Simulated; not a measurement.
# Calculated records

## Molecular dynamics of Cd34Se25S9 with crystalline order left by the classical run (68 atoms)

The cell holds 68 atoms: 34 Cd, 25 Se and 9 S. Its edges and angles: a = 12.336 Å, b = 12.336 Å, c = 12.336 Å, α = 90.0°, β = 90.0°, γ = 90.0°. It derives from Cd34Se25S9. 68 atoms (34 Cd, 25 Se, 9 S) placed at random at 5.38 g/cm^3, melted at 2500 K for 10 ps at fixed volume with the Stillinger-Weber II-VI potential (Zhou et al., Phys. Rev. B 88, 085309 (2013)). Quenched from 2500 K to 300 K at 50 K/ps and fixed volume, held 5 ps, then minimised at fixed cell.

* method: Kohn-Sham DFT, PBE, PAW (set soft_2, large core), plane waves
* program: unnamed code
* settings of one run: cutoff 420 eV, 1×1×1 k-mesh, Fermi-Dirac occupations, smearing width 0.025 eV
* cost: 2 runs, 13 min in all on 4 threads of Arm Neoverse V2, shared host (the runs of this entry)
* notes: One k-point samples the zone, so gaps and level spacings can miss the band edges. The program’s warnings: datasets by core. The run spans 0.09 ps, too short for its means to be equilibrium values. 2 levels are partly filled by over 2 % (at Γ alone), and the list of levels jumps by 0.71 eV between +0.46 and +1.17 eV: the Fermi level sits among few, sparse states, as at a band edge, among defect levels or in a metal whose levels bunch into shells on a coarse mesh. The pressure of 2.8 GPa is that of one thermal frame at a volume set beforehand, without the kinetic term. The Brillouin zone is sampled at Γ only, in a cell whose shortest periodic width is 12 Å, which is coarse for a cell with partly filled levels.
* mean temperature, second half: 675.9 K
* temperature swing, second half: 83.83 K
* slope of the conserved energy against time, by least squares: 0.0788 meV/atom/ps
* free energy per atom: -5194.8816 eV/atom
* pressure: 2.819 GPa
* r.m.s. force component: 0.5556 eV/Å
* wall time of the 2 DFT runs: 13 min

Over the second half of 94 fs the temperature averages 676 K, rising from about 556 to 756 K (means over the first and last quarter of that half). The conserved energy stays within 0.058 meV/atom, peak to peak. The mean temperature of 676 K lies well off the 900 K of the input, so the thermostat hasn't yet brought the run to equilibrium.

[Hosts, paths, dates, database ids (printed as entryN), source tags and the programs' standing remarks are cut or masked in the printed files.]
